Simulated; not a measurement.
## ZnF2 (P4_2/mnm): Cl_F, q = −1

Aim: the structure, spin and electronic states of Cl_F in ZnF2 (P4_2/mnm) with charge −1. The model is a cell of 72 host atoms with 1 F taken out and 1 Cl put in.

Calculated with an electronic-structure code; plane-wave PAW DFT, PBEsol; relaxation and single points of a defect supercell at fixed charge in a uniform background.

## Step 1: The starting structure

The cell holds 72 atoms: 24 Zn, 47 F and 1 Cl. Cell: a = 9.434 Å, b = 9.434 Å, c = 9.386 Å, α = 90.0°, β = 90.0°, γ = 90.0°. It derives from ZnF2 (space group P4_2/mnm). Nearest the centre at fractional (0.402, 0.598, 0.500): Cl28 at 0.00 Å, Zn25 at 2.03 Å, Zn68 at 2.04 Å, Zn62 at 2.04 Å, F48 at 2.62 Å, F15 at 2.88 Å, F29 at 2.88 Å, F35 at 2.88 Å. The cell carries charge −1.

The host's dielectric constants go in as inputs: (2.57, 2.57, 2.68) for the electrons alone, (8.79, 8.79, 6.75) with the ions, from a response run on this crystal (DFPT, PBEsol) at that run's own cell.

The cell's shortest repeat is 9.4 Å.

The total moment is held at 1 μB.

## Step 2: Relaxing the atoms, PBEsol

Random displacements of about 0.05 Å break the site symmetry at the start, so that the relaxation can reach a distorted minimum if there is one. Forces are taken at one point at (¼, ¼, ¼). The cell holds 1 electron more than the neutral one, with a uniform background that keeps it neutral on the whole. The electron count is odd, so at least one spin is unpaired; this run locks the moment at 1 μB.

Input file qm1_M1.relax/input.yaml:

```yaml
crystal:
  lattice:
    - [9.43438626, 0.0, 0.0]
    - [0.0, 9.43438626, 0.0]
    - [0.0, 0.0, 9.38579051]
  atoms:
    - { symbol: Zn, position: [0.25, 0.25, 0.16666667] }
    - { symbol: Zn, position: [0.0, 0.0, 0.0] }
    - { symbol: F, position: [0.34808194, 0.34808194, 0.0] }
    - { symbol: F, position: [0.40191806, 0.09808194, 0.16666667] }
    - { symbol: F, position: [0.15191806, 0.15191806, 0.0] }
    - { symbol: F, position: [0.09808194, 0.40191806, 0.16666667] }
    - { symbol: Zn, position: [0.25, 0.25, 0.5] }
    - { symbol: Zn, position: [0.0, 0.0, 0.33333333] }
    - { symbol: F, position: [0.34808194, 0.34808194, 0.33333333] }
    - { symbol: F, position: [0.40191806, 0.09808194, 0.5] }
    - { symbol: F, position: [0.15191806, 0.15191806, 0.33333333] }
    - { symbol: F, position: [0.09808194, 0.40191806, 0.5] }
    - { symbol: Zn, position: [0.25, 0.25, 0.83333333] }
    - { symbol: Zn, position: [0.0, 0.0, 0.66666667] }
    - { symbol: F, position: [0.34808194, 0.34808194, 0.66666667] }
    - { symbol: F, position: [0.40191806, 0.09808194, 0.83333333] }
    - { symbol: F, position: [0.15191806, 0.15191806, 0.66666667] }
    - { symbol: F, position: [0.09808194, 0.40191806, 0.83333333] }
    - { symbol: Zn, position: [0.25, 0.75, 0.16666667] }
    - { symbol: Zn, position: [0.0, 0.5, 0.0] }
    - { symbol: F, position: [0.34808194, 0.84808194, 0.0] }
    - { symbol: F, position: [0.40191806, 0.59808194, 0.16666667] }
    - { symbol: F, position: [0.15191806, 0.65191806, 0.0] }
    - { symbol: F, position: [0.09808194, 0.90191806, 0.16666667] }
    - { symbol: Zn, position: [0.25, 0.75, 0.5] }
    - { symbol: Zn, position: [0.0, 0.5, 0.33333333] }
    - { symbol: F, position: [0.34808194, 0.84808194, 0.33333333] }
    - { symbol: Cl, position: [0.40191806, 0.59808194, 0.5] }
    - { symbol: F, position: [0.15191806, 0.65191806, 0.33333333] }
    - { symbol: F, position: [0.09808194, 0.90191806, 0.5] }
    - { symbol: Zn, position: [0.25, 0.75, 0.83333333] }
    - { symbol: Zn, position: [0.0, 0.5, 0.66666667] }
    - { symbol: F, position: [0.34808194, 0.84808194, 0.66666667] }
    - { symbol: F, position: [0.40191806, 0.59808194, 0.83333333] }
    - { symbol: F, position: [0.15191806, 0.65191806, 0.66666667] }
    - { symbol: F, position: [0.09808194, 0.90191806, 0.83333333] }
    - { symbol: Zn, position: [0.75, 0.25, 0.16666667] }
    - { symbol: Zn, position: [0.5, 0.0, 0.0] }
    - { symbol: F, position: [0.84808194, 0.34808194, 0.0] }
    - { symbol: F, position: [0.90191806, 0.09808194, 0.16666667] }
    - { symbol: F, position: [0.65191806, 0.15191806, 0.0] }
    - { symbol: F, position: [0.59808194, 0.40191806, 0.16666667] }
    - { symbol: Zn, position: [0.75, 0.25, 0.5] }
    - { symbol: Zn, position: [0.5, 0.0, 0.33333333] }
    - { symbol: F, position: [0.84808194, 0.34808194, 0.33333333] }
    - { symbol: F, position: [0.90191806, 0.09808194, 0.5] }
    - { symbol: F, position: [0.65191806, 0.15191806, 0.33333333] }
    - { symbol: F, position: [0.59808194, 0.40191806, 0.5] }
    - { symbol: Zn, position: [0.75, 0.25, 0.83333333] }
    - { symbol: Zn, position: [0.5, 0.0, 0.66666667] }
    - { symbol: F, position: [0.84808194, 0.34808194, 0.66666667] }
    - { symbol: F, position: [0.90191806, 0.09808194, 0.83333333] }
    - { symbol: F, position: [0.65191806, 0.15191806, 0.66666667] }
    - { symbol: F, position: [0.59808194, 0.40191806, 0.83333333] }
    - { symbol: Zn, position: [0.75, 0.75, 0.16666667] }
    - { symbol: Zn, position: [0.5, 0.5, 0.0] }
    - { symbol: F, position: [0.84808194, 0.84808194, 0.0] }
    - { symbol: F, position: [0.90191806, 0.59808194, 0.16666667] }
    - { symbol: F, position: [0.65191806, 0.65191806, 0.0] }
    - { symbol: F, position: [0.59808194, 0.90191806, 0.16666667] }
    - { symbol: Zn, position: [0.75, 0.75, 0.5] }
    - { symbol: Zn, position: [0.5, 0.5, 0.33333333] }
    - { symbol: F, position: [0.84808194, 0.84808194, 0.33333333] }
    - { symbol: F, position: [0.90191806, 0.59808194, 0.5] }
    - { symbol: F, position: [0.65191806, 0.65191806, 0.33333333] }
    - { symbol: F, position: [0.59808194, 0.90191806, 0.5] }
    - { symbol: Zn, position: [0.75, 0.75, 0.83333333] }
    - { symbol: Zn, position: [0.5, 0.5, 0.66666667] }
    - { symbol: F, position: [0.84808194, 0.84808194, 0.66666667] }
    - { symbol: F, position: [0.90191806, 0.59808194, 0.83333333] }
    - { symbol: F, position: [0.65191806, 0.65191806, 0.66666667] }
    - { symbol: F, position: [0.59808194, 0.90191806, 0.83333333] }
  host:
    repeats: [2, 2, 3]
    atoms:
      - { symbol: Zn, position: [0.5, 0.5, 0.5] }
      - { symbol: Zn, position: [0.0, 0.0, 0.0] }
      - { symbol: F, position: [0.69616388, 0.69616388, 0.0] }
      - { symbol: F, position: [0.80383612, 0.19616388, 0.5] }
      - { symbol: F, position: [0.30383612, 0.30383612, 0.0] }
      - { symbol: F, position: [0.19616388, 0.80383612, 0.5] }
total_charge: -1
basis:
  ecutwfc: 420
  xc_grid: 2
hamiltonian:
  xc: pbesol
kpoints:
  mp_grid: { grid: [1, 1, 1], shift: [0.25, 0.25, 0.25] }
magnetization:
  spin_polarized: true
  initial_magnetization: 1
  spin_locking: { lock_magnetization: hard }
scf:
  occupations: { method: fixed }
  max_iter: 100
output:
  forces: true
  charged_corrections:
    epsilon: [2.57, 2.57, 2.68]
    static_epsilon: [8.79, 8.79, 6.75]
    defect_position: [0.401918, 0.598082, 0.5]
relax:
  f_tol: 0.02
  max_steps: 80
  random_displacement: { amplitude: 0.05, seed: 8548 }
checkpoint:
  write: "../qm1_M1.relax.run"
  compress: false
  write_wavefunctions: true
  write_every: 100000
```

Started as:

```sh
$ dft run input.yaml --threads 4 --pin off --max-ram 7536MiB --backend cpu --events-out ev --progress --plain --runs-dir out
```

Numbers of over 12 decimals in the logs are rounded to 6 here.

Output:

```text
[... repeated set-up lines and file paths are left out, and long positions are rounded to six places ...]
Engine: dft, aarch64-unknown-linux-gnu
Pseudopotentials: kind: paw
Pseudopotential: Zn, paw, valence charge 12, recommended cutoff 420 eV (normal), Zn.paw
Pseudopotential: F, paw, valence charge 7, recommended cutoff 420 eV (normal), F.paw
Pseudopotential: Cl, paw, valence charge 7, recommended cutoff 420 eV (normal), Cl.paw
Functional definition: PBEsol
  exchange = pbesol_x
  correlation = pbesol_c
Crystal: 72 atoms, lattice volume = 835.407 Å³
Basis set: ecut = 420 eV, 16327 PW (Γ), exchange–correlation on 128×128×128 points (8 copies of the dense FFT grid, shifted against one another)
Bands: 385, of which v1, the nominal top of the filled ones, is band 313 counted from 1 (312 counted from 0)
Symmetry: 1 space group operations
k-points: 1
Non-local potential: Zn, projectors of the file, l = 0: 2, l = 1: 2, l = 2: 3, l = 3: 1
Non-local potential: F, projectors of the file, l = 0: 2, l = 1: 2, l = 2: 1
Non-local potential: Cl, projectors of the file, l = 0: 2, l = 1: 2, l = 2: 2
PAW form: soft (Blöchl's): semilocal exchange-correlation on the pseudo side does not see the compensation charge
PAW frozen core: Zn, regenerated for the run's functional, and the local potential with it (the file was generated under x = pbe(κ = 0.804, μ = 0.219515), c = pbe(β = 0.066725))
PAW frozen core: F, regenerated for the run's functional, and the local potential with it (the file was generated under x = pbe(κ = 0.804, μ = 0.219515), c = pbe(β = 0.066725))
PAW frozen core: Cl, regenerated for the run's functional, and the local potential with it (the file was generated under x = pbe(κ = 0.804, μ = 0.219515), c = pbe(β = 0.066725))
PAW one-centre angular grid: Zn, 590 points (default); XC on 64 Gauss nodes
PAW one-centre angular grid: F, 110 points (default); XC on 64 Gauss nodes
PAW one-centre angular grid: Cl, 110 points (default); XC on 64 Gauss nodes
Initial density: superposition of atomic densities (chi_scale 0.1, normalization cell, long waves kept (reshape's long-wave potential 0.44 eV rms))
Starting moments: Σ|m| = 1 μB on 72 of 72 sites
Initial wavefunctions: pseudopotential atomic-orbital guess
Functional: x = pbesol(κ = 0.804, μ = 0.123457), c = pbesol(β = 0.046)
SCF iter   1: F=—  HF=-117521.848904 eV  |F-HF|=—  |Δ(HF+E_count)|=         —  Δρ=9.54e-2 (↑9.39e-2 ↓9.54e-2)  dr2=1.95e2  dr2_m=1.44e-2  M=1.000 μB ∫|m|=1.016 μB  β_m=0.30  ethr=3.10e-3  ⟨swp⟩=5.0  Hψ=2552  notcnv=0  defer=132
preconditioner: auto → Resta (q_TF=auto, 2.599 Å⁻¹)  ε∞=4.3  [insulator: Δε(μ)=1.368 eV  Ē_g=17.594 eV  n_scr=250 (ndim 8)  ℏωp=32.1 eV  f_vac=0.066  ε∞_Penn≈4.3]
spin=Collinear: Resta preconditioning applied to the charge; magnetization (m = ρ↑ − ρ↓) channel mixes plain (no charge-response kernel on spin).
SCF iter   2: F=—  HF=-117466.018544 eV  |F-HF|=—  |Δ(HF+E_count)|=    5.58e1  Δρ=4.47e-2 (↑4.34e-2 ↓4.47e-2)  dr2=4.69e1  dr2_m=8.04e-3  M=1.000 μB ∫|m|=1.025 μB  β_m=0.40  ethr=3.10e-3  ⟨swp⟩=3.0  Hψ=1450  notcnv=0  defer=139
SCF iter   3: F=—  HF=-117448.423991 eV  |F-HF|=—  |Δ(HF+E_count)|=    1.76e1  Δρ=1.47e-2 (↑1.39e-2 ↓1.47e-2)  dr2=6.53e0  dr2_m=2.32e-3  M=1.000 μB ∫|m|=1.043 μB  β_m=0.58  ethr=3.10e-3  ⟨swp⟩=2.0  Hψ=1365  notcnv=0  defer=135
SCF iter   4: F=—  HF=-117444.665278 eV  |F-HF|=—  |Δ(HF+E_count)|=    3.76e0  Δρ=2.84e-3 (↑2.82e-3 ↓2.84e-3)  dr2=2.54e-1  dr2_m=1.73e-4  M=1.000 μB ∫|m|=1.064 μB  β_m=0.79  ethr=1.04e-3  ⟨swp⟩=2.5  Hψ=1273  notcnv=0  defer=140
SCF iter   5: F=—  HF=-117444.941399 eV  |F-HF|=—  |Δ(HF+E_count)|=   2.76e-1  Δρ=2.33e-3 (↑2.33e-3 ↓2.29e-3)  dr2=8.58e-2  dr2_m=6.01e-6  M=1.000 μB ∫|m|=1.072 μB  β_m=0.63  ethr=4.07e-5  ⟨swp⟩=2.5  Hψ=1290  notcnv=0  defer=141
SCF iter   6: F=—  HF=-117444.912839 eV  |F-HF|=—  |Δ(HF+E_count)|=   2.86e-2  Δρ=5.27e-4 (↑5.27e-4 ↓5.11e-4)  dr2=8.69e-3  dr2_m=2.58e-6  M=1.000 μB ∫|m|=1.071 μB  β_m=0.73  ethr=1.37e-5  ⟨swp⟩=2.0  Hψ=1291  notcnv=0  defer=141
SCF iter   7: F=—  HF=-117444.916668 eV  |F-HF|=—  |Δ(HF+E_count)|=   3.83e-3  Δρ=2.08e-4 (↑2.06e-4 ↓2.08e-4)  dr2=1.56e-3  dr2_m=1.74e-7  M=1.000 μB ∫|m|=1.072 μB  β_m=0.83  ethr=1.39e-6  ⟨swp⟩=2.0  Hψ=1168  notcnv=0  defer=141
SCF iter   8: F=—  HF=-117444.917865 eV  |F-HF|=—  |Δ(HF+E_count)|=   1.20e-3  Δρ=1.67e-4 (↑1.67e-4 ↓1.67e-4)  dr2=6.03e-4  dr2_m=3.15e-8  M=1.000 μB ∫|m|=1.072 μB  β_m=0.71  ethr=2.49e-7  ⟨swp⟩=2.0  Hψ=1259  notcnv=0  defer=141
SCF iter   9: F=—  HF=-117444.917758 eV  |F-HF|=—  |Δ(HF+E_count)|=   1.07e-4  Δρ=3.14e-5 (↑3.14e-5 ↓3.12e-5)  dr2=2.48e-5  dr2_m=2.87e-8  M=1.000 μB ∫|m|=1.072 μB  β_m=0.82  ethr=9.64e-8  ⟨swp⟩=2.0  Hψ=1166  notcnv=0  defer=141
SCF iter  10: F=—  HF=-117444.917790 eV  |F-HF|=—  |Δ(HF+E_count)|=   3.14e-5  Δρ=2.43e-5 (↑2.43e-5 ↓2.41e-5)  dr2=1.22e-5  dr2_m=2.66e-9  M=1.000 μB ∫|m|=1.072 μB  β_m=0.69  ethr=1.60e-9  ⟨swp⟩=3.0  Hψ=2028  notcnv=0
SCF iter  11: F=-117444.917789 eV  HF=-117444.917789 eV  |F-HF|=6.54e-7  |Δ(HF+E_count)|=   1.14e-6  Δρ=5.97e-6 (↑5.78e-6 ↓5.97e-6)  dr2=9.50e-7  dr2_m=9.01e-10  M=1.000 μB ∫|m|=1.072 μB  ethr=1.60e-9  ⟨swp⟩=3.0  Hψ=1934  notcnv=0
SCF 1 converged in 11 iterations: F = -117444.917789 eV  dr2 = 9.50e-7
  greatest PAW one-centre occupation: 0.995 electrons in one spin orbital (limit 2), on the Zn atom at site 6 (counted from 0), in its partial waves of l = 2
relax step   1: F+E_penalty+E_count = -117444.91778931 eV  Δ(F+E_penalty+E_count) = +0.000e0 eV  max|allowed force component| = 3.447e0 eV/Å  Δτ_max = 0.0000 Å  (11 SCF iters, dr2 threshold 1.00e-5 eV, accepted)
[... the SCF cycles and remarks between the steps are left out from here to the last step ...]
relax step   2: F+E_penalty+E_count = -117446.17626504 eV  Δ(F+E_penalty+E_count) = -1.258e0 eV  max|allowed force component| = 1.425e0 eV/Å  Δτ_max = 0.1450 Å  (6 SCF iters, dr2 threshold 1.00e-4 eV, accepted)
relax step   3: F+E_penalty+E_count = -117446.76015293 eV  Δ(F+E_penalty+E_count) = -5.839e-1 eV  max|allowed force component| = 1.969e-1 eV/Å  Δτ_max = 0.1455 Å  (6 SCF iters, dr2 threshold 1.00e-4 eV, accepted)
relax step   4: F+E_penalty+E_count = -117446.77688050 eV  Δ(F+E_penalty+E_count) = -1.673e-2 eV  max|allowed force component| = 3.357e-2 eV/Å  Δτ_max = 0.0256 Å  (6 SCF iters, dr2 threshold 2.42e-6 eV, accepted)
SCF iter   1: F=—  HF=-117446.776814 eV  |F-HF|=—  |Δ(HF+E_count)|=         —  Δρ=4.14e-4 (↑4.02e-4 ↓4.14e-4)  dr2=2.53e-3  dr2_m=1.32e-6  M=1.000 μB ∫|m|=1.072 μB  β_m=0.30  ethr=6.23e-6  ⟨swp⟩=4.0  Hψ=1628  notcnv=0  defer=140
SCF iter   2: F=—  HF=-117446.776144 eV  |F-HF|=—  |Δ(HF+E_count)|=   6.70e-4  Δρ=2.82e-4 (↑2.73e-4 ↓2.82e-4)  dr2=1.18e-3  dr2_m=6.42e-7  M=1.000 μB ∫|m|=1.072 μB  β_m=0.60  ethr=4.05e-7  ⟨swp⟩=1.0  Hψ=836  notcnv=0  defer=138
SCF iter   3: F=—  HF=-117446.775601 eV  |F-HF|=—  |Δ(HF+E_count)|=   5.44e-4  Δρ=1.69e-5 (↑1.69e-5 ↓1.67e-5)  dr2=5.20e-6  dr2_m=6.23e-9  M=1.000 μB ∫|m|=1.072 μB  β_m=0.75  ethr=1.88e-7  ⟨swp⟩=2.0  Hψ=1164  notcnv=0  defer=135
SCF iter   4: F=—  HF=-117446.777325 eV  |F-HF|=—  |Δ(HF+E_count)|=   1.72e-3  Δρ=1.45e-5 (↑1.45e-5 ↓1.45e-5)  dr2=3.95e-6  dr2_m=8.08e-10  M=1.000 μB ∫|m|=1.072 μB  β_m=0.67  ethr=8.32e-10  ⟨swp⟩=2.0  Hψ=1260  notcnv=0  defer=135
SCF iter   5: F=—  HF=-117446.777324 eV  |F-HF|=—  |Δ(HF+E_count)|=   1.28e-6  Δρ=2.60e-6 (↑2.58e-6 ↓2.60e-6)  dr2=2.86e-7  dr2_m=2.07e-10  M=1.000 μB ∫|m|=1.072 μB  β_m=0.68  ethr=6.32e-10  ⟨swp⟩=2.0  Hψ=1228  notcnv=0  defer=135
SCF iter   6: F=-117446.777324 eV  HF=-117446.777324 eV  |F-HF|=4.97e-8  |Δ(HF+E_count)|=   4.08e-8  Δρ=1.42e-6 (↑1.42e-6 ↓1.41e-6)  dr2=9.50e-8  dr2_m=4.33e-11  M=1.000 μB ∫|m|=1.072 μB  ethr=1.60e-11  ⟨swp⟩=4.0  Hψ=2102  notcnv=0
SCF 5 converged in 6 iterations: F = -117446.777324 eV  dr2 = 9.50e-8
relax step   5: F+E_penalty+E_count = -117446.77732402 eV  Δ(F+E_penalty+E_count) = -4.435e-4 eV  max|allowed force component| = 3.292e-3 eV/Å  Δτ_max = 0.0137 Å  (6 SCF iters, accepted)
NSCF: frozen V_eff on 1 k-points
the band table was solved once a step of the walk had ended and its energy, with any forces and stress, was formed, with the checks that follow a solve (2978 applications of the Hamiltonian). They found nothing against the state; [...]
SCF converged after 6 iterations
Stability checked in part: among states of this total moment the steps that led to this state did not find it unstable. No probe was made; neither looks for a lower state of another moment (fixed_total_moment; see scf.lower_state_search)
Magnetization: 1.0000 μB (313.0000 up, 312.0000 down)
Absolute magnetization: 1.0382 μB (∫|ρ↑−ρ↓|, with the PAW one-centre terms)
Spin contamination: 0.0001 ħ² per cell (⟨S²⟩ above its minimum at these occupations)
Per-site moments (μB) at R_I (Å): [(0.00684781, 0.832853), (0.00643777, 0.828488), (0.0041038, 0.833140), [... 69 left out ...]
Free energy (F): -117446.777324 eV
Harris-Foulkes:  -117446.777324 eV  (|F-HF|=4.97e-8)
Internal energy: -117446.777324 eV  (E = F + TS)
E sigma→0 (E₀):  -117446.777324 eV
Fermi energy:    7.858255 (↑ 7.858255, ↓ 3.918986) eV
--- Per-component energies (eV) ---
  E_band       = -1208.837888
  E_kinetic    = 13001.861631
  E_local      = -68949.618347  (includes V_loc(G=0)·N_el)
  E_nonlocal   = 18518.696769
  E_hartree    = 27639.395404
  E_xc         = -7009.609141
  E_vxc        = -6089.985474  (∫ρ·V_xc dr)
  E_paw        = -52945.690570  (= ΣΔE_a)
  E_vpaw       = -12968.668029  (= ΣTr[D̂ρ^β])
  E_aug_tail   = 0.086308  (compensation charges beyond the density's cutoff)
  E_ewald      = -47723.109132
  E_core_change = 21.209754  (= ΣΔE_core)
  E_smearing   = -0.000000  (= −TS)
  E_closure    = -0.000000  (closes the sum)
  E_deformation_potential = -12.113557  (in the stress; not in F)
  Σ components = -117446.777324   (vs F -117446.777324, Δ=0.00e0)
--- Forces (eV/Å), atoms counted from 1 ---
  atom   1  Zn     0.00047663     0.00103177    -0.00018531
  atom   2  Zn     0.00106882    -0.00114232     0.00016094
  [... 6 atoms left out ...]
  atom   9  F     -0.00066905    -0.00111974     0.00102901
  [... 5 atoms left out ...]
  atom  15  F      0.00023514    -0.00179681    -0.00007954
  [... 9 atoms left out ...]
  atom  25  Zn    -0.00086991     0.00068827     0.00089192
  [... 2 atoms left out ...]
  atom  28  Cl     0.00124877    -0.00329392     0.00188313
  atom  29  F      0.00119384     0.00049259    -0.00007148
  [... 5 atoms left out ...]
  atom  35  F      0.00018439     0.00122897    -0.00081996
  [... 12 atoms left out ...]
  atom  48  F      0.00011732     0.00041690     0.00008527
  [... 13 atoms left out ...]
  atom  62  Zn    -0.00020561    -0.00078061    -0.00010430
  [... 5 atoms left out ...]
  atom  68  Zn    -0.00137923     0.00034652    -0.00077121
  [... 2 atoms left out ...]
  atom  71  F      0.00035181     0.00063483     0.00018645
  [... 1 atom left out ...]
  max |Σ_I F_I| component: 1.71e-4 eV/Å
--- Charged-cell corrections in eV (Makov–Payne, q = -1.000 e, ε = [8.790, 8.790, 6.750]) ---
  F (periodic)     = -117446.777324  (uncorrected; the corrections below are reported, never added to it)
  E_corr1          = +0.267975  (monopole, q²α_M/2ε̄L, of the cell on which ε is isotropic)
  F Makov-Payne    = -117446.509349  (F + E_corr1; no measured alignment; for a localised charge, not one spread in a band: unchecked)
  no potential alignment in this run, which stands beside a crystal: run the host's input off dft write-host-input, and read the two finished runs by dft place-levels (neither reads a slab, a wire or a sheet, whose cell leaves a vacuum)
--- Band table (eV) ---
  k-point 0 ↑: bands = ["-18.0943", "-17.9565", "-17.8217", "-17.8024", [... 377 left out ...] "17.1787", "17.2058", "17.2791", "17.3563"]
  k-point 0 ↓: bands = ["-18.0854", "-17.9471", "-17.8125", "-17.7933", [... 377 left out ...] "17.2210", "17.2497", "17.3225", "17.3987"]
--- Relaxed structure (5 steps of the walk, 5 accepted, 0 SCFs on fresh bases) ---
  F+E_penalty+E_count = -117446.77732402 eV   max|allowed force component| = 3.292e-3 eV/Å
  atoms:
    - { symbol: Zn, position: [0.251129, 0.248536, 0.166392] }
    - { symbol: Zn, position: [0.002560, -0.001619, 0.000425] }
    [... 6 atoms left out ...]
    - { symbol: F, position: [0.356324, 0.339364, 0.330752] }
    [... 5 atoms left out ...]
    - { symbol: F, position: [0.356241, 0.339380, 0.670427] }
    [... 9 atoms left out ...]
    - { symbol: Zn, position: [0.229957, 0.770491, 0.500410] }
    [... 2 atoms left out ...]
    - { symbol: Cl, position: [0.398592, 0.605496, 0.500340] }
    - { symbol: F, position: [0.139476, 0.662891, 0.330553] }
    [... 5 atoms left out ...]
    - { symbol: F, position: [0.139411, 0.662957, 0.669900] }
    [... 12 atoms left out ...]
    - { symbol: F, position: [0.605394, 0.394604, 0.500427] }
    [... 13 atoms left out ...]
    - { symbol: Zn, position: [0.513469, 0.487459, 0.324392] }
    [... 5 atoms left out ...]
    - { symbol: Zn, position: [0.513383, 0.487453, 0.676400] }
    [... 2 atoms left out ...]
    - { symbol: F, position: [0.662728, 0.643733, 0.670237] }
    [... 1 atom left out ...]
```

The job ended after 3.2 min (4 threads of Arm Neoverse V1, shared host; peak memory 3.6 GiB).

The steps of the relaxation:

```csv
step,energy less that of the first step (eV),largest force component (eV/Å)
1,0.0000,3.4467
2,-1.2585,1.4250
3,-1.8424,0.1969
4,-1.8591,0.0336
5,-1.8595,0.0033
```

The atoms that moved most (Å, from the sites as typed, ahead of the random displacement, the mean shift of all atoms taken out):

```csv
atom,dx,dy,dz,length
Zn25,-0.193,0.189,0.000,0.270
Zn62,0.123,-0.123,-0.088,0.195
Zn68,0.122,-0.123,0.088,0.194
F27,-0.109,0.131,-0.027,0.172
F33,-0.107,0.129,0.031,0.170
F35,-0.122,0.099,0.027,0.160
F29,-0.122,0.099,-0.030,0.160
F30,-0.108,0.101,0.000,0.148
```

The largest force component ends at 0.0033 eV/Å, within the tolerance of 0.02 eV/Å. The energy fell by 1.86 eV, counted from the randomly displaced start.

Neighbours of Cl28 at the end:

```csv
atom,distance (Å)
Zn25,2.226
Zn62,2.268
Zn68,2.268
F48,2.787
F27,2.957
F33,2.958
F35,2.967
F29,2.968
F71,2.980
F65,2.982
F9,2.999
F15,3.002
```

(Part 1 of 3 ends here.)

[Logs are printed without paths, hosts, clocks, repeated set-up lines and the standing remarks that a program may print on its own settings, such as how far it seeks lower states.]

[Hosts, paths, dates, database ids (printed as entryN), source tags and the programs' standing remarks are cut or masked in the printed files.]

[A defect's name tells the site on which it was built; relaxed atoms can leave that site.]

[For some hosts the program warned that the k-mesh of the response run may be too coarse for force constants and the static dielectric constant; such warnings are not shown here.]
